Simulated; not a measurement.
## G0W0 on several functionals: Bi2Te2Pb2S3 (P-3m1)

How much of the starting functional survives in the G0W0 gap of Bi2Te2Pb2S3 (P-3m1)?

Main program and level: unnamed code; G0W0 on several functionals, plane waves, PAW.

### 1. Starting point

The structure is trigonal, space group P-3m1 (No. 164). The conventional cell has a = 4.258 Å, b = 4.258 Å, c = 16.943 Å, α = 90.00°, β = 90.00°, γ = 120.00°. Nearest to Bi lie 3 S at 3.02 Å and 3 Te at 3.04 Å. Nearest to Te lie 3 Bi at 3.04 Å. Nearest to Pb lie 6 S at 2.99 to 3.00 Å. S has 3 Pb at 2.99 Å and 3 Bi at 3.02 Å nearest. S has 6 Pb at 3.00 Å nearest. Farther neighbours and most contacts between anions are not listed.

The cell and positions come from the Crystallography Open Database and are kept as given unless a step says otherwise. Spin-orbit coupling is left out unless a step names it. The default PAW set here is soft_2. Its files were made with PBE.

### 2. G0W0 on PBE

G0W0 replaces the xc potential by the self-energy, built once from these orbitals. Only a window of levels is corrected, while the sums run over the empty bands that the input names.

This step: G0W0 on PBE, plane waves, PAW.

input.yaml reads:

```yaml
crystal:
  lattice:
    - [4.25788, 0.0, 0.0]
    - [-2.12894, 3.6874322463, 0.0]
    - [0.0, 0.0, 16.9431]
  atoms:
    - { symbol: Bi, position: [0.0, 0.0, 0.19477] }
    - { symbol: Bi, position: [0.0, 0.0, 0.80523] }
    - { symbol: Te, position: [0.3333333333, 0.6666666667, 0.9106] }
    - { symbol: Te, position: [0.6666666667, 0.3333333333, 0.0894] }
    - { symbol: Pb, position: [0.3333333333, 0.6666666667, 0.60123] }
    - { symbol: Pb, position: [0.6666666667, 0.3333333333, 0.39877] }
    - { symbol: S, position: [0.3333333333, 0.6666666667, 0.29817] }
    - { symbol: S, position: [0.6666666667, 0.3333333333, 0.70183] }
    - { symbol: S, position: [0.0, 0.0, 0.5] }
kpoints:
  mp_grid: { grid: [6, 6, 2] }
hamiltonian:
  xc: pbe
scf:
  occupations: { method: fixed }
gw:
  n_empty_bands: 369
  ecut_chi: 72
  qp_bands: [v3, c3]
  qp_kpoints: band_edges
  screening: { model: contour_deformation }
```

Run with:

```bash
$ dft run input.yaml --threads 3 --pin off --max-ram 64512MiB --backend cuda --events-out ev --progress --plain --runs-dir out --devices 1 --max-vram 24GiB  # rebuilt from the run's record
```

Numbers of over 12 decimals in the logs are rounded to 6 here.

Log:

```text
GPUs: using 1 of 1 available (devices: 1).
Engine: dft, x86_64-unknown-linux-gnu
Pseudopotentials: kind: paw
Pseudopotential: Bi, paw, valence charge 15, recommended cutoff 420 eV (normal), Bi.paw
Pseudopotential: Te, paw, valence charge 16, recommended cutoff 420 eV (normal), Te.paw
Pseudopotential: Pb, paw, valence charge 14, recommended cutoff 420 eV (normal), Pb.paw
Pseudopotential: S, paw, valence charge 6, recommended cutoff 420 eV (normal), S.paw
Functional definition: PBE
  parameter kappa = 0.804
  parameter beta = 0.066725
  exchange = pbe_x(kappa = kappa, mu = beta*pi^2/3)
  correlation = pbe_c(beta = beta)
device memory: the entry about to start is reckoned to put 4.4 GiB on a device that reports 72.5 GiB free (of which the cap on the GPU budget leaves the run 24.0 GiB)
GPU FFT provider: cuFFT
GPU libraries: cuBLAS 13.8.2, cuFFT 12.4.0, cuSOLVER 12.3.4
Crystal: 9 atoms, lattice volume = 266.018 Å³
Basis set: ecut = 420 eV, 5175 PW (Γ)
Bands: 65, of which v1, the nominal top of the filled ones, is band 54 counted from 1 (53 counted from 0)
Symmetry: 12 space group operations
Space group: P-3m1 (ITA 164), of the structure as read, at distance tolerance 6.4e-5 Å
k-points: 14 of 72
Non-local potential: Bi, projectors of the file, l = 0: 2, l = 1: 2, l = 2: 2, l = 3: 2
Non-local potential: Te, projectors of the file, l = 0: 2, l = 1: 2, l = 2: 2, l = 3: 2
Non-local potential: Pb, projectors of the file, l = 0: 2, l = 1: 2, l = 2: 2, l = 3: 2
Non-local potential: S, projectors of the file, l = 0: 2, l = 1: 2, l = 2: 2
PAW form: soft (Blöchl's): semilocal exchange-correlation on the pseudo side does not see the compensation charge
PAW one-centre angular grid: Bi, 590 points (default); XC on 64 Gauss nodes
PAW one-centre angular grid: Te, 590 points (default); XC on 64 Gauss nodes
PAW one-centre angular grid: Pb, 590 points (default); XC on 64 Gauss nodes
PAW one-centre angular grid: S, 110 points (default); XC on 64 Gauss nodes
Initial density: superposition of atomic densities (neutral atoms: chi_scale 0, normalization atom), corrected by the library's trained network
Initial wavefunctions: pseudopotential atomic-orbital guess
GPU buffer pool allocated for 108000 grid points (all kernels)
GPU transforms: local potential and band sums: pruned to the plane-wave sphere, on 30×30×120
Functional: x = pbe(κ = 0.804, μ = 0.219515), c = pbe(β = 0.066725)
SCF iter   1: F=—  HF=-65275.657253 eV  |F-HF|=—  |Δ(HF+E_count)|=         —  Δρ=1.04e-3  dr2=5.96e-3  ethr=1.77e-3  ⟨swp⟩=5.1  Hψ=3203  notcnv=0  defer=118
preconditioner: auto → Resta (q_TF=auto, 2.348 Å⁻¹)  ε∞=3.6  [insulator: Δε(μ)=0.380 eV  Ē_g=11.619 eV  n_scr=66 (ndim 8)  ℏωp=18.8 eV  f_vac=0.010  ε∞_Penn≈3.6]
SCF iter   2: F=—  HF=-65275.655695 eV  |F-HF|=—  |Δ(HF+E_count)|=   1.56e-3  Δρ=5.23e-4  dr2=2.80e-3  ethr=5.52e-6  ⟨swp⟩=3.0  Hψ=1899  notcnv=0  defer=126
SCF iter   3: F=—  HF=-65275.655927 eV  |F-HF|=—  |Δ(HF+E_count)|=   2.31e-4  Δρ=3.50e-4  dr2=1.69e-3  ethr=2.59e-6  ⟨swp⟩=2.1  Hψ=1029  notcnv=0  defer=126
SCF iter   4: F=—  HF=-65275.655971 eV  |F-HF|=—  |Δ(HF+E_count)|=   4.47e-5  Δρ=1.66e-4  dr2=7.55e-5  ethr=1.56e-6  ⟨swp⟩=1.9  Hψ=910  notcnv=0  defer=115
SCF iter   5: F=—  HF=-65275.656046 eV  |F-HF|=—  |Δ(HF+E_count)|=   7.49e-5  Δρ=5.01e-5  dr2=8.98e-6  ethr=6.99e-8  ⟨swp⟩=2.0  Hψ=1178  notcnv=0  defer=69
SCF iter   6: F=—  HF=-65275.656055 eV  |F-HF|=—  |Δ(HF+E_count)|=   8.91e-6  Δρ=1.86e-5  dr2=1.78e-6  ethr=8.32e-9  ⟨swp⟩=2.0  Hψ=1186  notcnv=0  defer=70
SCF iter   7: F=—  HF=-65275.656056 eV  |F-HF|=—  |Δ(HF+E_count)|=   1.08e-6  Δρ=8.07e-6  dr2=2.05e-7  ethr=1.65e-9  ⟨swp⟩=2.0  Hψ=1096  notcnv=0  defer=70
SCF iter   8: F=-65275.656056 eV  HF=-65275.656056 eV  |F-HF|=4.46e-9  |Δ(HF+E_count)|=   2.92e-7  Δρ=1.79e-6  dr2=1.80e-8  ethr=9.26e-11  ⟨swp⟩=11.4  Hψ=3975  notcnv=0
SCF 1 converged in 8 iterations: F = -65275.656056 eV  dr2 = 1.80e-8
  greatest PAW one-centre occupation: 0.998 electrons in one spin orbital (limit 2), on the Te atom at site 3 (counted from 0), in its partial waves of l = 2
device memory: the entry about to start is reckoned to put 5.4 GiB (of the 5.5 GiB reckoned in all, the device holds 0.1 GiB already) on a device that reports 72.4 GiB free (of which the cap on the GPU budget leaves the run 23.9 GiB)
NSCF: frozen V_eff on 14 k-points
the band table was solved once the SCF had ended and its energy, with any forces and stress, was formed, with the checks that follow a solve (3660 applications of the Hamiltonian). They found nothing against the state; the energy, forces and stress were not computed again (output.eigenvalues in the input reference)
device memory: the entry about to start is reckoned to put 5.4 GiB on a device that reports 72.5 GiB free (of which the cap on the GPU budget leaves the run 24.0 GiB)
NSCF: frozen V_eff on 14 k-points
G₀W₀ screening: q 1/14
[... further progress lines ...]
SCF converged after 8 iterations
Free energy (F): -65275.656056 eV
Harris-Foulkes:  -65275.656056 eV  (|F-HF|=4.46e-9)
Internal energy: -65275.656056 eV  (E = F + TS)
E sigma→0 (E₀):  -65275.656056 eV
Fermi energy:    8.308407 eV
--- Per-component energies (eV) ---
  E_band       = -886.510484
  E_kinetic    = 1854.579292
  E_local      = -8708.246528  (includes V_loc(G=0)·N_el)
  E_nonlocal   = 1288.235801
  E_hartree    = 3855.374264
  E_xc         = -1285.503113
  E_vxc        = -1024.901760  (∫ρ·V_xc dr)
  E_paw        = -53256.924050  (= ΣΔE_a)
  E_vpaw       = -2006.920351  (= ΣTr[D̂ρ^β])
  E_aug_tail   = -0.001145  (compensation charges beyond the density's cutoff)
  E_ewald      = -9023.170577
  E_smearing   = -0.000000  (= −TS)
  E_closure    = -0.000000  (closes the sum)
  Σ components = -65275.656056   (vs F -65275.656056, Δ=0.00e0)
--- Band table (eV; the first three rows and the last of 14) ---
  k-point 0: bands = [... 50 lower, 7.4514, 7.4900, 7.4900, 8.3084, 8.6890, 9.5977, 9.7853, 9.7853, ... 7 higher]
  k-point 1: bands = [... 50 lower, 7.4781, 7.4781, 7.7268, 7.9900, 9.0667, 9.3259, 9.9196, 9.9196, ... 7 higher]
  k-point 2: bands = [... 50 lower, 7.3181, 7.3688, 7.4101, 7.9640, 9.4459, 9.8328, 10.1977, 10.4181, ... 7 higher]
  k-point 13: bands = [... 50 lower, 7.0392, 7.0458, 7.1604, 7.1604, 10.2755, 10.2755, 10.6729, 10.9986, ... 7 higher]
--- G₀W₀: contour deformation, 8 samples at zero and on the imaginary axis and 1 off it, 72 q-points, 369 empty bands' worth ---
  eigenvalues of the whole cell's RPA ε∞ on this k-mesh (on a slab, of 1 + 4πα/V) = 18.2939, 18.2939, 21.9275; static W/v taken at q = 0 is 0.052568
  bands read: the sum over 423 bands ends inside a degenerate multiplet in 3 slots, whose members it reads at an even weight; the widest, k=0: bands 423 to 424 (counted from 1) at 1/2 each
  gw.qp_kpoints: band_edges: 11 of 14 stored k-points solved, in 1 pass; an edge of the gap read off the rows below is read off those points alone
    valence top: of the k-points left out ik 9 came nearest to being solved in a further pass, in band 54 (counted from 1, as in the quasiparticle table): it holds the edge there only if its correction is more favourable than any solved in that band by at least 0.710 eV; those differ by 0.055 eV
    conduction bottom: of the k-points left out ik 10 came nearest to being solved in a further pass, in band 55 (counted from 1, as in the quasiparticle table): it holds the edge there only if its correction is more favourable than any solved in that band by at least 1.057 eV; those differ by 0.089 eV
    ik  band        ε_KS         Σx   Σc(E_QP)       V_xc       Z   E_QP_lin       E_QP  E_QP is
     0    52      7.4900   -15.6213     1.3262   -14.0911  0.7424     7.2840     7.2860  root
     0    53      7.4900   -15.6213     1.3262   -14.0911  0.7424     7.2840     7.2860  root
     0    54      8.3084   -15.8303     0.6885   -15.0746  0.7531     8.2412     8.2414  root
     0    55      8.6890    -8.8765    -2.9273   -11.9174  0.7768     8.8030     8.8026  root
     0    56      9.5977   -10.0416    -2.9953   -13.2131  0.7598     9.7751     9.7738  root
     0    57      9.7853    -9.5863    -3.0602   -12.8514  0.7631     9.9920     9.9902  root
     1    52      7.4781   -15.5499     1.3063   -14.0391  0.7428     7.2716     7.2736  root
     1    53      7.7268   -16.3190     0.9321   -15.3587  0.7478     7.6985     7.6985  root
     1    54      7.9900   -14.0663     0.3173   -13.6469  0.7567     7.8876     7.8878  root
     1    55      9.0667    -9.9765    -2.6327   -12.7149  0.7677     9.1727     9.1724  root
     1    56      9.3259   -10.3194    -2.8198   -13.3137  0.7656     9.5014     9.5003  root
     1    57      9.9196    -9.8724    -3.0843   -13.1688  0.7586    10.1338    10.1316  root
     2    52      7.3688   -15.9379     1.5180   -14.2278  0.7370     7.1750     7.1767  root
     2    53      7.4101   -16.0406     1.4888   -14.4136  0.7349     7.2712     7.2720  root
     2    54      7.9640   -16.1692     1.0965   -14.9833  0.7450     7.8743     7.8746  root
     2    55      9.4459    -9.1959    -3.1043   -12.4689  0.7689     9.6156     9.6145  root
     2    56      9.8328    -9.9658    -3.0565   -13.2141  0.7578    10.0261    10.0245  root
     2    57     10.1977    -9.7695    -3.2257   -13.2309  0.7572    10.4364    10.4334  root
     3    52      7.3550   -16.8058     1.5885   -15.1254  0.7333     7.2629     7.2631  root
     3    53      7.5600   -16.1260     1.4027   -14.5974  0.7381     7.4335     7.4341  root
     3    54      7.8487   -15.4388     0.9580   -14.3661  0.7474     7.7335     7.7340  root
     3    55      9.4664    -9.7257    -2.9634   -12.8637  0.7658     9.6421     9.6409  root
     3    56      9.8455    -9.6539    -3.1359   -12.9806  0.7601    10.0377    10.0362  root
     3    57     10.1747    -9.9023    -3.1634   -13.3042  0.7575    10.4162    10.4132  root
[...]
11    56     10.0127    -9.2221    -3.2695   -12.7009  0.7635    10.2242    10.2221  root
    11    57     10.3780    -9.4516    -3.3379   -13.0130  0.7570    10.6040    10.6015  root
    12    52      7.4958   -16.5428     1.5466   -14.8842  0.7361     7.3834     7.3838  root
    12    53      7.5071   -16.8135     1.6302   -15.0645  0.7348     7.3878     7.3883  root
    12    54      7.5071   -16.8135     1.6302   -15.0645  0.7348     7.3878     7.3883  root
    12    55      9.9862    -9.1256    -3.2587   -12.5795  0.7639    10.1830    10.1813  root
    12    56      9.9862    -9.1256    -3.2587   -12.5795  0.7639    10.1830    10.1813  root
    12    57     10.3305    -8.8421    -3.3992   -12.4536  0.7634    10.5450    10.5428  root
```

The job ended after 22 s (1 × NVIDIA H100 80GB HBM3 (shared by 3 runs) with 3 threads of AMD EPYC 7R13 (Zen 3), shared host; peak memory 2.2 GiB).

In the SCF lines HF is the Harris–Foulkes energy and dr2 the Hartree energy of the density residual, in eV; the loop may stop once dr2 is under the threshold and the program's other checks hold. Hψ counts applications of the Hamiltonian.

Numbers from this step:

* bands summed: 423
* RPA ε∞ on this mesh (eigenvalues): 18.29, 18.29, 21.93
* plane waves in the screening matrix: 341
* q-points in the mesh: 72
* G0W0 gap on the mesh: 0.5613 eV
* k of the valence top: 0, 0, 0
* k of the conduction bottom: 0, 0, 0
* starting gap on the mesh: 0.3806 eV
* Z at the valence top: 0.7531
* Z at the conduction bottom: 0.7768
* least direct G0W0 gap on the computed points: 0.5613 eV

The gap on the mesh goes from 0.38 eV to 0.56 eV, a correction of +0.18 eV. Between the two edge states, bare exchange in place of the xc potential would open the gap by 3.80 eV, and correlation takes back 3.62 eV.

(Continued in part 2 of 2.)

[Paths, hosts, dates, memory and timing lines, banners, echoed tables and standing remarks are left out of the program output.]

[Logs are printed without paths, hosts, clocks, repeated set-up lines and the standing remarks that a program may print on its own settings, such as how far it seeks lower states.]

[Runs of the session that timed out or met a known fault of the program may be left out.]

[Cells called generated may have been cut or substituted from an entry of the Crystallography Open Database or the Materials Project.]

[Hosts, paths, dates, database ids (printed as entryN), source tags and the programs' standing remarks are cut or masked in the printed files.]
